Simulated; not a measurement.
## Sr2CaN2: convergence and level of theory in optics

How far do the settings move the optical read-outs of Sr2CaN2?

Method: DFT, PBE, plane-wave PAW, default files, scalar-relativistic, independent-particle optical response without local fields.

## 1. Set-up

The cell holds 5 atoms: 2 Sr, 1 Ca and 2 N. Its edges and angles: a = 3.802 Å, b = 6.586 Å, c = 34.565 Å, α = 90.0°, β = 90.0°, γ = 150.0°. It derives from Sr2CaN2. One layer cut from layered Sr2CaN2. Vacuum lies along c. The height across the vacuum is the one that the program set for its solve, not the one typed.

## 2. Relaxation

The structure was built or cut out here, so it is relaxed before any spectrum is computed.

This step: DFT, PBE, plane-wave PAW, default files, scalar-relativistic, relaxation.

input.yaml

```yaml
crystal:
  lattice:
    - [3.80217927, 0.0, 0.0]
    - [-5.7032689, 3.29278384, 0.0]
    - [0.0, 0.0, 21.38226034]
  atoms:
    - { symbol: Sr, position: [0.0, 0.0, 0.62585808] }
    - { symbol: Sr, position: [0.0, 0.33333333, 0.37414192] }
    - { symbol: Ca, position: [0.0, 0.66666667, 0.5] }
    - { symbol: "N", position: [0.0, 0.0, 0.42750139] }
    - { symbol: "N", position: [0.0, 0.33333333, 0.57249861] }
  periodic: [true, true, false]
kpoints:
  mp_grid: { grid: [14, 14, 1] }
scf:
  occupations: { method: fermi_dirac, width: 0.05 }
hamiltonian:
  xc: pbe
  pseudopotentials: { kind: paw }
output:
  forces: true
  stress: true
relax:
  f_tol: 0.02
  max_steps: 50
  cell: {}
```

On the command line:

```console
> dft run input.yaml --threads 4 --pin off --max-ram 8192MiB --backend cpu --events-out ev --progress --plain --runs-dir out
```

Numbers of over 12 decimals in the logs are rounded to 6 here.

What it wrote:

```text
[...]
cell:  # Å, volume = 432.2975 Å³
    - [3.800238, -2.8852774001102427e-9, 0]
    - [-5.700357, 3.291103, 0]
    - [0, 0, 34.564521]
  atoms:
    - { symbol: Sr, position: [-4.446907985718391e-19, -2.279688021117516e-17, 0.386507] }
    - { symbol: Sr, position: [0, 0.333333, 0.232112] }
    - { symbol: Ca, position: [2.220446049250313e-16, 0.666667, 0.309309] }
    - { symbol: N, position: [0, -2.2620636231771345e-17, 0.264323] }
    - { symbol: N, position: [0, 0.333333, 0.354295] }
[key lines of the parts left out:]
SCF converged after 6 iterations
Free energy (F): -9675.663035 eV
Fermi energy:    -2.144790 eV
P = ½ c Tr σ = -0.0343 N/m
```

It took 16 s on 4 threads of Intel Xeon Platinum 8488C (Sapphire Rapids), shared host; peak memory 0.97 GiB.

With the open boundary the program solves in a cell lengthened to 34.6 Å along the normal; volumes below are of that cell.

Step by step:

```
step  energy less that of the first step (eV)  largest force component (eV/Å)  volume (Å³)
   1                                   0.0000                          0.1760       432.74
   2                                   0.0178                          0.3606       433.61
   3                                  -0.0051                          0.0020       432.30
  4*                                  -0.0050                          0.0020       432.30
```

Relaxation steps marked * repeat the geometry before them on a plane-wave basis chosen anew for their cell, so energy and pressure can jump there. Relaxation step 2 was tried and not accepted.

The run keeps the 12 symmetry operations that it works with, so distortions that break them were not tested.

```
cell as run  before  after  change
      a (Å)   3.802  3.800  -0.1 %
      b (Å)   6.586  6.582  -0.1 %
```

The atoms that moved most (Å, along periodic axes as changes of fractional coordinates times the final cell, across vacuum about the mean position):

```
atom     dx     dy      dz  length
 Sr2  0.000  0.000   0.023   0.023
 Sr1  0.000  0.000  -0.023   0.023
```

Final coordinates:

```xyz
5
Lattice="3.8002 0.0000 0.0000 -5.7004 3.2911 0.0000 0.0000 0.0000 34.5645" Properties=species:S:1:pos:R:3
Sr    0.0000    0.0000   13.3594
Sr   -1.9001    1.0970    8.0228
Ca   -3.8002    2.1941   10.6911
N     0.0000    0.0000    9.1362
N    -1.9001    1.0970   12.2461
```

The relaxation ends with a largest force component of 0.0020 eV/Å.

## 3. Spectrum

The spectrum is a sum over vertical transitions between filled and empty bands at the fixed density, so many empty bands are needed.

This step: DFT, PBE, plane-wave PAW, default files, scalar-relativistic, independent-particle optical response without local fields.

input.yaml

```yaml
crystal:
  lattice:
    - [3.8002379937, -2.9e-09, 0.0]
    - [-5.7003569881, 3.2911026473, 0.0]
    - [0.0, 0.0, 20.34]
  atoms:
    - { symbol: Sr, position: [0.0, 0.0, 0.6311841816] }
    - { symbol: Sr, position: [0.0, 0.3333333333, 0.3688158184] }
    - { symbol: Ca, position: [0.0, 0.6666666667, 0.5] }
    - { symbol: "N", position: [0.0, 0.0, 0.4235535567] }
    - { symbol: "N", position: [0.0, 0.3333333333, 0.5764464433] }
kpoints:
  mp_grid: { grid: [18, 18, 1] }
scf:
  occupations: { method: fermi_dirac, width: 0.1 }
hamiltonian:
  xc: pbe
  pseudopotentials: { kind: paw }
output:
  optics:
    e_range: [0, 20]
    de: 0.05
    sigma: 0.1
    drude_damping: 0.05
    nscf_kmesh: { grid: [27, 27, 1] }
    bands: { spectra_wanted_up_to: 20 }
```

What it wrote:

```text
[...]
Crystal: 5 atoms, lattice volume = 254.392 Å³
Basis set: ecut = 420 eV, 4975 PW (Γ)
Bands: 25, of which v1, the nominal top of the filled ones, is band 20 counted from 1 (19 counted from 0)
[...]
k-points: 37 of 324
[...]
SCF 1 converged in 14 iterations: F = -9675.692520 eV  dr2 = 4.89e-13
[...]
SCF converged after 14 iterations
Free energy (F): -9675.692520 eV
[...]
Fermi energy:    1.983679 eV
[...]
(head of the table of spectra)
# intraband_term = drude
# n_periodic_directions = 3
# eps1_interband_at_0(xx yy zz xy xz yz) = 15.519398 15.519398 14.920203 0.000000 0.000000 -0.000000
# eps1_interband_at_0_completed(xx yy zz) = 15.529228 15.529228 14.929867
# k_sum = mesh_cells
# eps2_relative_error = 0.0006
# drude_weight_relative_error = 0.0034
# eps1_interband_at_0_relative_error = 0.0053
# f_sum_interband_n_eff(xx yy zz) = 31.515801 31.515801 31.718515
# f_sum_interband_n_eff_momentum_only(xx yy zz) = 33.198484 33.198484 33.452356
# fermi_ev = 1.983782
# fermi_mp_grid = 27 27 1
# fermi_mp_shift = 0 0 0
# occupation_method = fermi_dirac
# smearing_width_ev = 1e-1
# drude_damping_ev = 5e-2
# drude_plasma_energy_squared_ev2(xx yy zz xy xz yz) = 0.744652 0.744652 0.001313 0.000000 0.000000 -0.000000
# drude_plasma_energy_ev(xx yy zz) = 0.862932 0.862932 0.036231
# f_sum_intraband_n_eff(xx yy zz) = 0.137386 0.137386 0.000242
# f_sum_n_eff(xx yy zz) = 31.653187 31.653187 31.718757 of n_electrons = 40.000000
```

It took 3.6 min on 4 threads; peak memory 3.3 GiB.

Read-outs, printed or worked out from the files:

| Quantity | Value |
| --- | --- |
| strongest absorbance peak | 7.230 eV |
| peak absorbance | 14.38 % |
| bands summed | 129 |
| spectra valid up to | 28.42 eV |
| program's estimate of the k-sum error in Im epsilon | 0.06 % |
| electrons in the f-sum | 31.65 |

The absorbance of the free sheet, E ∥ x or y has structure finer than the step of the table below, so its rows give means over 0.5 eV, whole bins alone (the curve runs from 0.3 to 20 eV). Peaks (eV: height): 3.00: 9.24, 3.65: 13.1, 6.35: 10.3, 7.25: 14.3, 8.65: 10.8, 13.85: 5.23, 19.15: 12.8.

Absorbance of the free sheet, E ∥ x or y against photon energy; means over each step:

```
photon energy (eV)  absorbance of the free sheet, E ∥ x or y (%)
               1.0                                          3.03
               1.5                                          2.59
               2.0                                          3.82
               2.5                                          5.21
               3.0                                          7.49
               3.5                                          9.50
               4.0                                          9.43
               4.5                                          6.78
               5.0                                          6.87
               5.5                                          7.93
               6.0                                          9.32
               6.5                                          9.51
               7.0                                          10.6
               7.5                                          13.3
               8.0                                          9.80
               8.5                                          9.79
               9.0                                          8.83
               9.5                                          5.19
              10.0                                          4.91
              10.5                                          4.07
              11.0                                          4.06
              11.5                                          4.34
              12.0                                          3.49
              12.5                                          3.52
              13.0                                          3.58
              13.5                                          4.70
              14.0                                          4.79
              14.5                                          4.30
              15.0                                          4.49
              15.5                                          4.05
              16.0                                          3.69
              16.5                                          3.48
              17.0                                          2.96
              17.5                                          3.25
              18.0                                          4.63
              18.5                                          6.49
              19.0                                          9.69
              19.5                                          10.2
```

## 4. Functional PBEsol

Another local or semilocal functional on the same cell shows how much of the result is the choice of functional.

This step: DFT, PBEsol, plane-wave PAW, default files, scalar-relativistic, independent-particle optical response without local fields.

input.yaml, as its differences from that of step 3:

```diff
@@ -16,3 +16,3 @@
 hamiltonian:
-  xc: pbe
+  xc: pbesol
   pseudopotentials: { kind: paw }
```

What it wrote:

```text
[...]
Crystal: 5 atoms, lattice volume = 254.392 Å³
Basis set: ecut = 420 eV, 4975 PW (Γ)
Bands: 25, of which v1, the nominal top of the filled ones, is band 20 counted from 1 (19 counted from 0)
[...]
k-points: 37 of 324
[...]
SCF 1 converged in 12 iterations: F = -9537.912951 eV  dr2 = 4.61e-13
[...]
SCF converged after 12 iterations
Free energy (F): -9537.912951 eV
[...]
Fermi energy:    1.914789 eV
[...]
(head of the table of spectra)
# intraband_term = drude
# n_periodic_directions = 3
[...]
# eps1_interband_at_0_completed(xx yy zz) = 15.110082 15.110082 14.427211
# k_sum = mesh_cells
# eps2_relative_error = 0.0006
# drude_weight_relative_error = 0.0033
# eps1_interband_at_0_relative_error = 0.0052
# f_sum_interband_n_eff(xx yy zz) = 31.545103 31.545103 31.744695
# f_sum_interband_n_eff_momentum_only(xx yy zz) = 33.272452 33.272452 33.521667
# fermi_ev = 1.914919
# fermi_mp_grid = 27 27 1
# fermi_mp_shift = 0 0 0
# occupation_method = fermi_dirac
# smearing_width_ev = 1e-1
# drude_damping_ev = 5e-2
[...]
# drude_plasma_energy_ev(xx yy zz) = 0.851023 0.851023 0.032208
# f_sum_intraband_n_eff(xx yy zz) = 0.133620 0.133620 0.000191
# f_sum_n_eff(xx yy zz) = 31.678723 31.678723 31.744886 of n_electrons = 40.000000
```

The job ended after 4.2 min (4 threads; peak memory 3.3 GiB; 15 min of CPU time).

Read-outs, printed or worked out from the files:

```
strongest absorbance peak : 7.263 eV
peak absorbance           : 14.21 %
electrons in the f-sum    : 31.68
```

The absorbance of the free sheet has structure finer than the step of the table below, so its rows give means over 1 eV, whole bins alone (the curve runs from 0.3 to 20 eV). Peaks (eV: height): base run 3.0: 9.24, 3.6: 13.1, 6.3: 10.3, 7.2: 14.3, 8.7: 10.8, 13.8: 5.23, 19.1: 12.8; functional PBEsol 3.0: 9.93, 3.6: 13.4, 6.3: 10.3, 7.2: 14.2, 8.7: 10.9, 13.8: 5.31, 19.1: 12.7.

The runs together. Table of absorbance of the free sheet by photon energy; means over each step:

```
photon energy (eV)  base run (%)  functional PBEsol (%)
                 1          2.64                   2.64
                 2          3.69                   3.70
                 3          7.01                   7.38
                 4          9.43                   9.51
                 5          6.86                   6.95
                 6          9.32                   9.48
                 7          11.0                   10.7
                 8          10.4                   10.7
                 9          8.32                   8.47
                10          4.86                   4.97
                11          4.04                   4.11
                12          3.65                   3.64
                13          3.90                   4.02
                14          4.60                   4.64
                15          4.35                   4.33
                16          3.73                   3.69
                17          3.08                   3.05
                18          4.55                   5.06
                19          9.31                   9.53
```

The strongest peak goes from 7.23 to 7.26 eV, at about the same cost.

## 5. Coarser mesh, 15×15×1

The spectrum is a sum over the zone, so the mesh is the first thing to converge.

This step: DFT, PBE, plane-wave PAW, default files, scalar-relativistic, independent-particle optical response without local fields.

input.yaml, as its differences from that of step 4:

```diff
@@ -16,3 +16,3 @@
 hamiltonian:
-  xc: pbesol
+  xc: pbe
   pseudopotentials: { kind: paw }
@@ -24,3 +24,3 @@
     drude_damping: 0.05
-    nscf_kmesh: { grid: [27, 27, 1] }
+    nscf_kmesh: { grid: [15, 15, 1] }
     bands: { spectra_wanted_up_to: 20 }
```

What it wrote:

```text
[...]
Crystal: 5 atoms, lattice volume = 254.392 Å³
Basis set: ecut = 420 eV, 4975 PW (Γ)
Bands: 25, of which v1, the nominal top of the filled ones, is band 20 counted from 1 (19 counted from 0)
[...]
k-points: 37 of 324
[...]
SCF 1 converged in 14 iterations: F = -9675.692520 eV  dr2 = 4.89e-13
[...]
SCF converged after 14 iterations
Free energy (F): -9675.692520 eV
[...]
Fermi energy:    1.983679 eV
[...]
(head of the table of spectra)
# intraband_term = drude
# n_periodic_directions = 3
[...]
# eps1_interband_at_0_completed(xx yy zz) = 15.529022 15.529022 14.929761
# k_sum = mesh_cells
# eps2_relative_error = 0.0005
# drude_weight_relative_error = 0.0045
# eps1_interband_at_0_relative_error = 0.0081
# f_sum_interband_n_eff(xx yy zz) = 31.516156 31.516156 31.718946
# f_sum_interband_n_eff_momentum_only(xx yy zz) = 33.197890 33.197890 33.452778
# fermi_ev = 1.983775
# fermi_mp_grid = 15 15 1
# fermi_mp_shift = 0 0 0
# occupation_method = fermi_dirac
# smearing_width_ev = 1e-1
# drude_damping_ev = 5e-2
[...]
# drude_plasma_energy_ev(xx yy zz) = 0.862913 0.862913 0.036195
# f_sum_intraband_n_eff(xx yy zz) = 0.137380 0.137380 0.000242
# f_sum_n_eff(xx yy zz) = 31.653536 31.653536 31.719188 of n_electrons = 40.000000
```

Wall time 3 min (4 threads); peak memory 2 GiB.

This step gave:

| Quantity | Value |
| --- | --- |
| strongest absorbance peak | 7.230 eV |
| peak absorbance | 14.38 % |
| spectra valid up to | 28.43 eV |
| program's estimate of the k-sum error in Im epsilon | 0.05 % |
| electrons in the f-sum | 31.65 |

The absorbance of the free sheet has structure finer than the step of the table below, so its rows give means over 0.5 eV, whole bins alone (the curve runs from 0.3 to 20 eV). Peaks (eV: height): base run 3.00: 9.24, 3.65: 13.1, 6.35: 10.3, 7.25: 14.3, 8.65: 10.8, 13.85: 5.23, 19.15: 12.8; coarser mesh, 15×15×1 3.00: 9.24, 3.65: 13.1, 6.35: 10.3, 7.25: 14.3, 8.65: 10.8, 13.85: 5.23, 19.15: 12.8.

The runs together. Table of absorbance of the free sheet by photon energy; means over each step:

```
photon energy (eV)  base run (%)  coarser mesh, 15×15×1 (%)
               1.0          3.03                       3.03
               1.5          2.59                       2.59
               2.0          3.82                       3.82
               2.5          5.21                       5.21
               3.0          7.49                       7.49
               3.5          9.50                       9.50
               4.0          9.43                       9.43
               4.5          6.78                       6.78
               5.0          6.87                       6.87
               5.5          7.93                       7.93
               6.0          9.32                       9.32
               6.5          9.51                       9.51
               7.0          10.6                       10.6
               7.5          13.3                       13.3
               8.0          9.80                       9.80
               8.5          9.79                       9.79
               9.0          8.83                       8.83
               9.5          5.19                       5.19
              10.0          4.91                       4.91
              10.5          4.07                       4.07
              11.0          4.06                       4.06
              11.5          4.34                       4.33
              12.0          3.49                       3.49
              12.5          3.52                       3.52
              13.0          3.58                       3.58
              13.5          4.70                       4.70
              14.0          4.79                       4.79
              14.5          4.30                       4.30
              15.0          4.49                       4.49
              15.5          4.05                       4.05
              16.0          3.69                       3.69
              16.5          3.48                       3.48
              17.0          2.96                       2.96
              17.5          3.25                       3.25
              18.0          4.63                       4.63
              18.5          6.49                       6.49
              19.0          9.69                       9.69
              19.5          10.2                       10.2
```

The strongest peak stays at 7.23 eV, at about the same cost.

## 6. Runs side by side

Times are for 4 threads of Intel Xeon Platinum 8488C (Sapphire Rapids), shared host. Results by setting:

```
no.                    run  strongest absorbance peak (eV)     time  memory (GiB)
  1               spectrum                           7.230  3.6 min           3.3
  2      functional PBEsol                           7.263  4.2 min           3.3
  3  coarser mesh, 15×15×1                           7.230    3 min           2.0
```

## 7. What came out

| Quantity | Value |
| --- | --- |
| strongest absorbance peak | 7.23 eV |
| peak absorbance | 14.4 % |

In the base run the highest peak of the absorbance, the carriers’ rise at the lowest energies apart, is 14.4 % of normally incident light, at 7.23 eV (E ∥ x, up to 20 eV). In the base run ε includes the program's bounded estimate of what the bands above those summed add. The carriers' damping of 0.05 eV is typed, not computed; it shapes the response at the lowest energies. In the base run the cell is 20.3 Å high, and the in-plane polarisability is (ε − 1) times that height over 4π; a run in another cell uses its own height. Bands touch or overlap by little at this level, so the carriers are few and their weight hangs on smearing, mesh and functional. The Fermi-Dirac width of 0.1 eV acts as an electron temperature of 1200 K in the carriers' term. Besides steps told in other documents, this task had 1 step that ran out of time; those not told in a step above aren't shown.

[Logs are printed without paths, hosts, clocks, repeated set-up lines and the standing remarks that a program may print on its own settings, such as how far it seeks lower states.]

[Hosts, paths, dates, database ids (printed as entryN), source tags and the programs' standing remarks are cut or masked in the printed files.]
